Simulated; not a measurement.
# V_O (site 1) in KSbO3 (R-3), charge +1, part 2 of 2

Aim: the structure, spin and electronic states of V_O (site 1) in KSbO3 (R-3) with charge +1. The model is a cell of 40 host atoms with 1 O taken out.

Plane-wave PAW DFT, r2SCAN; relaxation and single points of a defect supercell at fixed charge in a uniform background.

So far: The starting structure; Relaxing the atoms, r2SCAN.

### 3. Single point

Level of this step: plane-wave PAW DFT, r2SCAN; single point of a charged defect supercell on the structure relaxed with r2SCAN.

The relaxed structure is kept and the sampling changed to a 2×2×2 shifted mesh. This run also reports how far each state near the gap is spread, and the spin density at the nuclei.

The sampling is now a 2×2×2 shifted mesh.

File qp1_M1.point/input.yaml:

```yaml
crystal:
  checkpoint: "../qp1_M1.relax.run"
  host: checkpoint
total_charge: 1
basis:
  ecutwfc: 500
  xc_grid: 2
hamiltonian:
  xc: r2scan
kpoints:
  mp_grid: { grid: [2, 2, 2], shift: [0.5, 0.5, 0.5] }
magnetization:
  spin_polarized: true
  initial_magnetization: 1
  spin_locking: { lock_magnetization: hard }
scf:
  occupations: { method: fermi_dirac, width: 0.01 }
  max_iter: 80
output:
  forces: true
  eigenvalues: true
  charged_corrections:
    epsilon: [3.46, 3.46, 2.79]
    static_epsilon: [8.47, 8.47, 6.13]
    defect_position: [0.518517, 0.416566, 0.68707]
  eigenstates: { localisation: true }
  populations: true
  efg: {}
checkpoint:
  read: "../qp1_M1.relax.run"
  write: "../qp1_M1.point.run"
  compress: false
  write_wavefunctions: false
  write_every: 100000
```

On the command line:

```console
dft run input.yaml --threads 4 --pin off --max-ram 6594MiB --backend cpu --events-out ev --progress --plain --runs-dir out
```

Numbers of over 12 decimals in the logs are rounded to 6 here.

The program printed:

```text
[...]
crystal.checkpoint: the structure is that of <dir>, a `relax` run, at its step 10: its result, under r2scan at a charge of 1 e; 39 atoms read, 0 with a starting moment; crystal.structure_sha256 for this input is
Sb: output.efg is read without spin–orbit coupling, which moves field gradients at and beside such atoms by some per cent and up to a factor of two; PAW files take it under magnetization.noncollinear and magnetization.spin_orbit
[...]
Crystal: 39 atoms, lattice volume = 615.724 Å³
Basis set: ecut = 500 eV, 15669 PW (Γ), exchange–correlation on 160×160×100 points (8 copies of the dense FFT grid, shifted against one another)
Bands: 204, of which v1, the nominal top of the filled ones, is band 165 counted from 1 (164 counted from 0)
Symmetry: 1 space group operations
[...]
k-points: 4 of 8 (time reversal used)
[...]
Stability of the state it starts from, as read at its close in the collinear treatment: not read, because the mixer in use, unlike msr1, does not test its closes by its own steps (another_mixer); its run was given moments
Starting moments: Σ|m| = 1 μB on 39 of 39 sites; this step starts from the density that it was given
[...]
SCF iter  11: F=-77424.970116 eV  HF=-77424.970116 eV  |F-HF|=2.01e-8  |Δ(HF+E_count)|=   2.10e-8  Δρ=9.63e-7 (↑9.63e-7 ↓9.29e-7)  dr2=1.44e-8  dr2_τ=2.10e-10  dr2_m=2.03e-10  M=1.000 μB ∫|m|=1.120 μB  ethr=1.25e-11  ⟨swp⟩=4.5  Hψ=4674  notcnv=0
SCF 1 converged in 11 iterations: F = -77424.970116 eV  dr2 = 1.44e-8
[...]
this state was not tested for a lower state beside it, because the mixer in use, unlike msr1, does not test its closes by its own steps (another_mixer; see scf.mixing.algorithm and scf.lower_state_search)
SCF converged after 11 iterations
Magnetization: 1.0000 μB (165.0000 up, 164.0000 down)
Absolute magnetization: 1.1274 μB (∫|ρ↑−ρ↓|, with the PAW one-centre terms)
[...]
Per-site moments (μB) at R_I (Å): [(0.000213285, 1.050039), (0.000965319, 1.040410), (0.00115583, 0.790895), [... 36 left out ...]
Free energy (F): -77424.970116 eV
[...]
Internal energy: -77424.970116 eV  (E = F + TS)
E sigma→0 (E₀):  -77424.970116 eV
Fermi energy:    7.484660 (↑ 7.965881, ↓ 6.489105) eV
[...]
--- Forces (eV/Å), atoms counted from 1 ---
  atom   1  K     -0.00631504     0.00163549    -0.00401509
  atom   2  K      0.01638126     0.01608979    -0.00946340
  atom   3  Sb    -0.14121445     0.09422472    -0.01603263
  [... 2 atoms left out ...]
  atom   6  O      0.05558369     0.01284502     0.00633653
  [... 9 atoms left out ...]
  atom  16  O     -0.13588629    -0.08289075     0.01138891
  [... 1 atom left out ...]
  atom  18  O      0.01778491    -0.04182055    -0.01140132
  atom  19  O      0.08558784    -0.13514039    -0.13136720
  [... 1 atom left out ...]
  atom  21  K     -0.04774158    -0.03651722    -0.00863664
  [... 5 atoms left out ...]
  atom  27  O     -0.03102423     0.09703665    -0.07215138
  [... 5 atoms left out ...]
  atom  33  Sb     0.27850503    -0.00590307     0.19820555
  [... 3 atoms left out ...]
  atom  37  O     -0.09174005     0.16995920     0.01880481
  [... 2 atoms left out ...]
  max |Σ_I F_I| component: 1.61e-3 eV/Å
--- PAW observables at the nuclei: V_zz in 10²¹ V/m², potentials from the cell's mean, atoms counted from 1 ---
  [... 2 lines on atoms farther from the defect left out ...]
  atom   2  K  V_zz =    -2.324795   η = 0.7653   by run symmetry: allowed
            electrostatic potential = -2067.363747 V   contact ρ = 34723.429288 e/Å³   contact ρ_s (e/Å³): all electrons +0.047788, valence +0.047171
  atom   3  Sb V_zz =    +7.806818   η = 0.7478   by run symmetry: allowed
[...]
atom   6  O  V_zz =    +9.172888   η = 0.6940   by run symmetry: allowed
[...]
atom  16  O  V_zz =    +9.352090   η = 0.8005   by run symmetry: allowed
[...]
atom  18  O  V_zz =    -9.838385   η = 0.9844   by run symmetry: allowed
[...]
atom  19  O  V_zz =   -11.129359   η = 0.9939   by run symmetry: allowed
[...]
atom  21  K  V_zz =    +4.015085   η = 0.6927   by run symmetry: allowed
[...]
atom  27  O  V_zz =    +8.556384   η = 0.8449   by run symmetry: allowed
[...]
atom  33  Sb V_zz =    +8.034310   η = 0.9645   by run symmetry: allowed
[...]
atom  37  O  V_zz =    +8.410415   η = 0.7086   by run symmetry: allowed
[...]
F Makov-Payne    = n/a  (the rows are of the electrons' constant alone; dft place-levels tells what screens the charge)
[...]
--- Band table (eV; the first three rows and the last of 8) ---
[...]
[... further k-points left out ...]
--- Löwdin populations: 39 sites ---
  site symbol       q [e]    m [muB]
     0      K      8.1610     0.0005
     1      K      8.1659     0.0097
     2     Sb     12.7447     0.0170
  [... 2 atoms left out ...]
     5      O      6.9158     0.0074
  [... 9 atoms left out ...]
    15      O      6.9317     0.0971
  [... 1 atom left out ...]
    17      O      6.9311     0.0044
    18      O      6.8888     0.1784
  [... 1 atom left out ...]
    20      K      8.1736     0.0217
  [... 5 atoms left out ...]
    26      O      6.9361     0.0630
  [... 5 atoms left out ...]
    32     Sb     13.0921     0.3714
  [... 3 atoms left out ...]
    36      O      6.9318     0.1131
  [... 2 atoms left out ...]
  spilling = 0.006590 (of n_electrons = 329.000000)
```

It took 2.2 min on 4 threads of Arm Neoverse V2, shared host; peak memory 3.6 GiB.

The column dr2 measures how far the density is from self-consistency, as an energy; F and HF (Harris–Foulkes) agree once it is small.

Under r2SCAN at a 2×2×2 shifted mesh the largest force component on this structure is 0.28 eV/Å, so it isn't at rest in these settings.

States next to the filling edge at the first k-point, on the run's own zero (eigenstates.tsv). The participation number counts the atoms that a state is spread over, of 39; bands count from 0.

```csv
spin,band,energy (eV),occupation,participation,largest share on,share
down,158,4.834,1.00,16.4,O20,0.10
down,159,4.846,1.00,14.6,O27,0.15
down,160,4.870,1.00,14.5,O8,0.12
down,161,4.899,1.00,15.5,O20,0.13
down,162,4.906,1.00,16.3,O26,0.10
down,163,4.961,1.00,12.4,O27,0.16
down,164,7.977,0.00,10.0,Sb33,0.22
down,165,9.186,0.00,18.2,Sb33,0.12
down,166,9.937,0.00,21.7,Sb3,0.12
down,167,10.474,0.00,20.7,Sb24,0.11
down,168,10.644,0.00,28.9,Sb32,0.06
up,159,4.811,1.00,13.3,O5,0.17
up,160,4.844,1.00,15.8,O29,0.11
up,161,4.866,1.00,14.0,O29,0.15
up,162,4.889,1.00,12.6,O17,0.17
up,163,4.915,1.00,12.8,O26,0.14
up,164,6.925,1.00,6.4,Sb33,0.30
up,165,8.940,0.00,18.0,Sb3,0.15
up,166,9.821,0.00,21.7,Sb3,0.13
up,167,10.456,0.00,21.0,Sb24,0.11
up,168,10.589,0.00,28.0,Sb32,0.06
up,169,11.057,0.00,20.3,Sb33,0.12
```

Under r2SCAN at the first k-point of a 2×2×2 shifted mesh, the highest filled state is spin up, spread over 6 of 39 atoms, and the lowest empty one, 1.05 eV above it, is spin down, spread over 10 of 39 atoms.

Valence electrons by atom (Löwdin), nearest atoms first, with the excess over far atoms of the same element, which can also hold differences between inequivalent host sites (the log counts sites from 0):

```csv
atom,distance from the centre (Å),electrons,excess
Sb33,2.02,13.092,0.405
Sb3,2.33,12.745,0.057
O19,2.34,6.889,-0.053
K21,2.59,8.174,0.008
O6,2.66,6.916,-0.026
O18,2.80,6.931,-0.010
K2,2.92,8.166,0.001
O16,2.96,6.932,-0.010
```

The largest moments in the atoms' spheres: O19 0.17, O37 0.11, O16 0.10, Sb33 0.07, O27 0.06, O8 0.01 μB.

Contact couplings A = (2/3) μ0 ge μB gN μN ρs / (2S h), for each element's most abundant magnetic isotope:

```csv
atom,isotope,distance from the centre (Å),contact spin density (e/Å³),A (MHz)
Sb33,121Sb,2.02,34.2,5456.8
Sb3,121Sb,2.33,1.29,205.4
Sb13,121Sb,4.68,1.01,161.4
O19,17O,2.34,1.17,-105.1
O16,17O,2.96,0.796,-71.5
Sb14,121Sb,4.69,0.377,60.2
Sb23,121Sb,4.00,0.344,54.9
O37,17O,2.97,0.601,-54.0
Sb24,121Sb,3.96,0.263,42.0
O27,17O,3.11,0.318,-28.5
```

From the caveats of place-levels on the r2SCAN run of this state at a 2×2×2 shifted mesh, each cut to its opening words:

- charge +1 (1 μB): how wide its charge is, is not read beside other atoms or cores, and a band state would take no correction
- charge +1 (1 μB): the host's ions (past the first shell or, of a walk that freed a part, those that it held) aren't shown at rest: they stand up to 0.205 Å off their sites, 0.65 [...]
- charge +1 (1 μB): the far atoms show a dipole or second moment of the defect's charge, for which the correction takes or leaves out 0.103 eV: further moments aren't read, and [...]
- charge +1 (1 μB): its displacements don't fall off away from the defect: farther atoms stand 0.055 Å off the host's places
- charge +1 (1 μB): flagged: stability check not made

### 4. Summary of results

| Quantity | Value |
| --- | --- |
| charge | +1 |
| total moment | 1.00 μB, locked in the input |
| energy gained in the first finished relaxation of this state as set up | 2.29 eV, from the randomly displaced start |
| largest displacement from the ideal sites | 0.31 Å |
| atoms nearest to the centre | Sb 2.02, Sb 2.33, O 2.34, K 2.59, O 2.66, O 2.80 Å |
| highest filled state at the first k-point | spin up, spread over 6 of 39 atoms |
| lowest empty state at the first k-point | 1.05 eV above it, spin down, spread over 10 of 39 atoms |

What this shows: At charge +1 the cell relaxes by 2.29 eV from its start (a figure that depends in part on that start) in its first finished relaxation; after the last one (r2SCAN) atoms stand up to 0.31 Å from the ideal sites; at the first k-point the highest filled state is spread over 6 of 39 atoms and the lowest empty one lies 1.05 eV above it. place-levels (r2SCAN) holds charge +1 at 1 μB, and puts (+2/+1) at 2.11 eV (no change of the lowest state) and (+1/0) at 2.01 eV (no change of the lowest state) above the valence top, with a gap of 3.59 eV. The energy fell by 2.290 eV from the randomly displaced start; against the sites as typed, Sb3 ends farthest off, by 0.31 Å, once the mean shift is taken out. What this leaves open: the images are only 6.9 Å apart; r2SCAN makes the gap too small and tends to spread out bound carriers; spin–orbit coupling, which can matter with heavy atoms, is left out; force components of up to 0.28 eV/Å remain in a run at the final settings.

[Logs are printed without paths, hosts, clocks, repeated set-up lines and the standing remarks that a program may print on its own settings, such as how far it seeks lower states.]

[Hosts, paths, dates, database ids (printed as entryN), source tags and the programs' standing remarks are cut or masked in the printed files.]

[A defect's name tells the site on which it was built; relaxed atoms can leave that site.]

[For some hosts the program warned that the k-mesh of the response run may be too coarse for force constants and the static dielectric constant; such warnings are not shown here.]
